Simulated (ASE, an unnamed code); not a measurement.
# Molecular dynamics of H6C5N3ClO (Pnma) (128 atoms)

Aim: follow H6C5N3ClO (Pnma) (128 atoms) for a short time with forces from DFT, then look at structure and electrons in the last frame.

Calculated with the unnamed code; Kohn-Sham DFT, PBE+D3(BJ), PAW (set soft_2), plane waves.

## Step 1: Starting point

The cell holds 128 atoms: 48 H, 40 C, 24 N, 8 Cl and 8 O. Its edges and angles: a = 7.636 Å, b = 13.134 Å, c = 13.746 Å, α = 90.0°, β = 90.0°, γ = 90.0°. It derives from H6C5N3ClO (Pnma), repeated 1×2×1. H6C5N3ClO, space group Pnma, structure from the Crystallography Open Database, 1 x 2 x 1 conventional cells; every coordinate displaced by a Gaussian of 0.01 Å; bonds to H set to neutron lengths (C-H 1.089, N-H 1.015, O-H 0.983, B-H 1.19 Å) where the listed ones are shorter.

Before any run, some limits are plain. The Brillouin zone is sampled at Γ only, in a cell whose shortest periodic width is 8 Å.

## Step 2: Single point at the start

A single point comes first, to see the forces before anything moves.

File input.yaml:

```yaml
crystal:
  lattice:
    - [7.6358, 0.0, 0.0]
    - [0.0, 13.1342, 0.0]
    - [0.0, 0.0, 13.746]
  atoms:
    - { symbol: H, position: [0.34937, 0.12608, 0.69495] }
    - { symbol: H, position: [0.15243, 0.37477, 0.19415] }
    - { symbol: H, position: [0.64987, 0.37476, 0.3056] }
    - { symbol: H, position: [0.84516, 0.12555, 0.80576] }
    - { symbol: H, position: [0.51307, 0.05701, 0.75772] }
    - { symbol: H, position: [0.98419, 0.44264, 0.25883] }
    - { symbol: H, position: [0.48664, 0.30793, 0.23982] }
    - { symbol: H, position: [0.01462, 0.19334, 0.7404] }
    - { symbol: H, position: [0.48527, 0.44438, 0.24125] }
    - { symbol: H, position: [0.01605, 0.05634, 0.74198] }
    - { symbol: H, position: [0.51404, 0.19292, 0.75871] }
    - { symbol: H, position: [0.98593, 0.30779, 0.25842] }
    - { symbol: H, position: [0.88242, 0.12459, 0.11022] }
    - { symbol: H, position: [0.61834, 0.37572, 0.61121] }
    - { symbol: H, position: [0.12139, 0.37583, 0.88998] }
    - { symbol: H, position: [0.37938, 0.12508, 0.38982] }
    - { symbol: H, position: [0.90001, 0.19335, 0.99788] }
    - { symbol: H, position: [0.60175, 0.30619, 0.49746] }
    - { symbol: H, position: [0.10132, 0.44184, 0.00082] }
    - { symbol: H, position: [0.39916, 0.05779, 0.50154] }
    - { symbol: H, position: [0.10234, 0.30669, 0.00141] }
    - { symbol: H, position: [0.39575, 0.19305, 0.50104] }
    - { symbol: H, position: [0.899, 0.05802, 0.9994] }
    - { symbol: H, position: [0.6025, 0.44166, 0.50004] }
    - { symbol: C, position: [0.3818, 0.12528, 0.09077] }
    - { symbol: C, position: [0.12107, 0.3751, 0.59086] }
    - { symbol: C, position: [0.62068, 0.37523, 0.90938] }
    - { symbol: C, position: [0.87812, 0.12523, 0.4084] }
    - { symbol: C, position: [0.40378, 0.12371, 0.93085] }
    - { symbol: C, position: [0.09639, 0.37471, 0.42911] }
    - { symbol: C, position: [0.59499, 0.37409, 0.07043] }
    - { symbol: C, position: [0.90624, 0.125, 0.56964] }
    [... 90 atom lines left out ...]
    - { symbol: Cl, position: [0.75176, 0.87385, 0.80568] }
    - { symbol: Cl, position: [0.74965, 0.6255, 0.30531] }
    - { symbol: O, position: [0.32145, 0.62478, 0.8455] }
    - { symbol: O, position: [0.17769, 0.87604, 0.34487] }
    - { symbol: O, position: [0.67822, 0.87399, 0.1553] }
    - { symbol: O, position: [0.8208, 0.62518, 0.65429] }
kpoints:
  mp_grid: { grid: [1, 1, 1] }
hamiltonian:
  xc: pbe
  dispersion: d3bj
scf:
  occupations: { method: fixed }
output:
  forces: true
```

Command:

```sh
> dft run input.yaml --threads 4 --pin off --max-ram 8192MiB --backend cpu --events-out ev --progress --plain --runs-dir out
```

Numbers of over 12 decimals in the logs are rounded to 6 here.

Output:

```text
Engine: dft, aarch64-unknown-linux-gnu
Pseudopotentials: kind: paw
Pseudopotential: H, paw, valence charge 1, recommended cutoff 420 eV (normal), H.paw
Pseudopotential: C, paw, valence charge 4, recommended cutoff 420 eV (normal), C.paw
Pseudopotential: N, paw, valence charge 5, recommended cutoff 420 eV (normal), N.paw
Pseudopotential: Cl, paw, valence charge 7, recommended cutoff 420 eV (normal), Cl.paw
Pseudopotential: O, paw, valence charge 6, recommended cutoff 420 eV (normal), O.paw
[... 5 lines on functional and potentials left out ...]
Crystal: 128 atoms, lattice volume = 1378.588 Å³
Basis set: ecut = 420 eV, 26943 PW (Γ), exchange–correlation on 108×180×192 points (8 copies of the dense FFT grid, shifted against one another)
Bands: 344, of which v1, the nominal top of the filled ones, is band 216 counted from 1 (215 counted from 0)
Symmetry: 1 space group operations
Space group: P1 (ITA 1), of the structure as read, at distance tolerance 1.1e-4 Å
k-points: 1
[... 11 lines on functional and potentials left out ...]
Initial density: superposition of atomic densities (neutral atoms: chi_scale 0, normalization atom), corrected by the library's trained network
Initial wavefunctions: pseudopotential atomic-orbital guess
Functional: x = pbe(κ = 0.804, μ = 0.219515), c = pbe(β = 0.066725)
SCF iter   1: F=—  HF=-33199.986862 eV  |F-HF|=—  |Δ(HF+E_count)|=         —  Δρ=5.79e-3  dr2=4.77e-1  ethr=1.77e-3  ⟨swp⟩=5.0  Hψ=1101  notcnv=0  defer=126
preconditioner: auto → Resta (q_TF=auto, 2.249 Å⁻¹)  ε∞=2.7  [insulator: Δε(μ)=3.621 eV  Ē_g=16.031 eV  n_scr=272 (ndim 8)  ℏωp=20.8 eV  f_vac=0.126  ε∞_Penn≈2.7]
SCF iter   2: F=—  HF=-33199.888558 eV  |F-HF|=—  |Δ(HF+E_count)|=   9.83e-2  Δρ=3.01e-3  dr2=1.00e-1  ethr=1.10e-4  ⟨swp⟩=2.0  Hψ=439  notcnv=0  defer=126
SCF iter   3: F=—  HF=-33199.876971 eV  |F-HF|=—  |Δ(HF+E_count)|=   1.16e-2  Δρ=1.16e-3  dr2=2.13e-2  ethr=2.32e-5  ⟨swp⟩=2.0  Hψ=418  notcnv=0  defer=62
automatic band count: iteration 3 solves 280 bands in place of 344: the levels show a gap, and the empty bands left out lie too high to hold charge; the band table lists the bands solved (type scf.n_extra_bands for more)
SCF iter   4: F=—  HF=-33199.874040 eV  |F-HF|=—  |Δ(HF+E_count)|=   2.93e-3  Δρ=3.81e-4  dr2=2.14e-3  ethr=4.93e-6  ⟨swp⟩=2.0  Hψ=424  notcnv=0  defer=62
SCF iter   5: F=—  HF=-33199.874225 eV  |F-HF|=—  |Δ(HF+E_count)|=   1.85e-4  Δρ=1.51e-4  dr2=3.13e-4  ethr=4.96e-7  ⟨swp⟩=2.0  Hψ=426  notcnv=0  defer=62
SCF iter   6: F=—  HF=-33199.874354 eV  |F-HF|=—  |Δ(HF+E_count)|=   1.29e-4  Δρ=5.63e-5  dr2=4.18e-5  ethr=7.25e-8  ⟨swp⟩=2.0  Hψ=437  notcnv=0  defer=58
SCF iter   7: F=—  HF=-33199.874038 eV  |F-HF|=—  |Δ(HF+E_count)|=   3.16e-4  Δρ=2.42e-5  dr2=6.88e-6  ethr=9.67e-9  ⟨swp⟩=2.0  Hψ=496  notcnv=0  defer=58
SCF iter   8: F=—  HF=-33199.874040 eV  |F-HF|=—  |Δ(HF+E_count)|=   1.47e-6  Δρ=7.39e-6  dr2=6.51e-7  ethr=1.59e-9  ⟨swp⟩=2.0  Hψ=438  notcnv=0  defer=58
SCF iter   9: F=-33199.874040 eV  HF=-33199.874040 eV  |F-HF|=5.41e-8  |Δ(HF+E_count)|=   6.30e-7  Δρ=2.32e-6  dr2=8.42e-8  ethr=2.31e-11  ⟨swp⟩=4.0  Hψ=886  notcnv=0
SCF 1 converged in 9 iterations: F = -33199.874040 eV  dr2 = 8.42e-8
  greatest PAW one-centre occupation: 0.911 electrons in one spin orbital (limit 2), on the Cl atom at site 59 (counted from 0), in its partial waves of l = 0
SCF converged after 9 iterations
Free energy (F): -33199.874040 eV
Harris-Foulkes:  -33199.874040 eV  (|F-HF|=5.41e-8)
Internal energy: -33199.874040 eV  (E = F + TS)
E sigma→0 (E₀):  -33199.874040 eV
Fermi energy:    0.321219 eV
--- Per-component energies (eV) ---
  E_band       = -2927.634014
  E_kinetic    = 10115.535871
  E_local      = -29428.146126  (includes V_loc(G=0)·N_el)
  E_nonlocal   = 2893.215669
  E_hartree    = 10484.575304
  E_xc         = -5205.443095
  E_vxc        = -6446.013455  (∫ρ·V_xc dr)
  E_paw        = -13599.399584  (= ΣΔE_a)
  E_vpaw       = -1031.334920  (= ΣTr[D̂ρ^β])
  E_aug_tail   = -0.043504  (compensation charges beyond the density's cutoff)
  E_ewald      = -8450.247550
  E_disp       = -9.921026  (pairwise vdW)
  E_smearing   = -0.000000  (= −TS)
  E_closure    = -0.000000  (closes the sum)
  Σ components = -33199.874040   (vs F -33199.874040, Δ=0.00e0)
--- Forces (eV/Å), atoms counted from 1 ---
  atom   1  H     -0.75004575    -0.04044736    -0.12582894
  atom   2  H      0.30983950     0.02323618     0.47635432
  atom   3  H      0.77637567     0.00842205     0.22178627
  atom   4  H     -0.11166900     0.06215631    -0.53683543
  atom   5  H      0.15926325    -0.18736505     0.02499688
  atom   6  H      0.33643718    -0.27911783     0.05072468
  atom   7  H     -0.31190423    -0.18519120     0.22063799
  atom   8  H      0.00767090     0.10929271     0.03883842
  atom   9  H      0.19349692    -0.34138422     0.05738782
  atom  10  H     -0.50384595     0.70700793     0.01321748
  atom  11  H     -0.00093786    -0.11212774     0.03951539
  atom  12  H     -0.01759811    -0.15554306     0.05886839
  atom  13  H     -0.07239552     0.06770688     0.00841014
  atom  14  H      0.13310292    -0.12770659    -0.57103640
[...]
atom 127  O      0.00894292     0.04934605    -0.18943573
  atom 128  O      0.34613585    -0.00233139     0.71870748
  max |Σ_I F_I| component: 1.16e-4 eV/Å
```

The job ended after 7.8 s (4 threads of Arm Neoverse V2, shared host; peak memory 1.6 GiB).

The run gave:

- free energy: -33199.8740 eV
- free energy per atom: -259.3740 eV/atom
- SCF cycles: 9
- r.m.s. force component: 0.5049 eV/Å
- longest force: 2.597 eV/Å
- Fermi energy: 0.3212 eV

The r.m.s. force component of 0.50 eV/Å sets the starting point.

Length of the force by element:

```csv
element,coordination,atoms,mean length of the force (eV/Å),spread,least,most
C,all,40,1.17,0.530,0.174,2.60
Cl,all,8,0.278,0.249,0.0704,0.901
H,all,48,0.500,0.243,0.0995,0.970
N,all,24,0.662,0.286,0.116,1.31
O,all,8,0.625,0.299,0.196,1.01
```

(Continued in part 2 of 3.)

[Logs are printed without paths, hosts, clocks, repeated set-up lines and the standing remarks that a program may print on its own settings, such as how far it seeks lower states.]

[Hosts, paths, dates, database ids (printed as entryN), source tags and the programs' standing remarks are cut or masked in the printed files.]
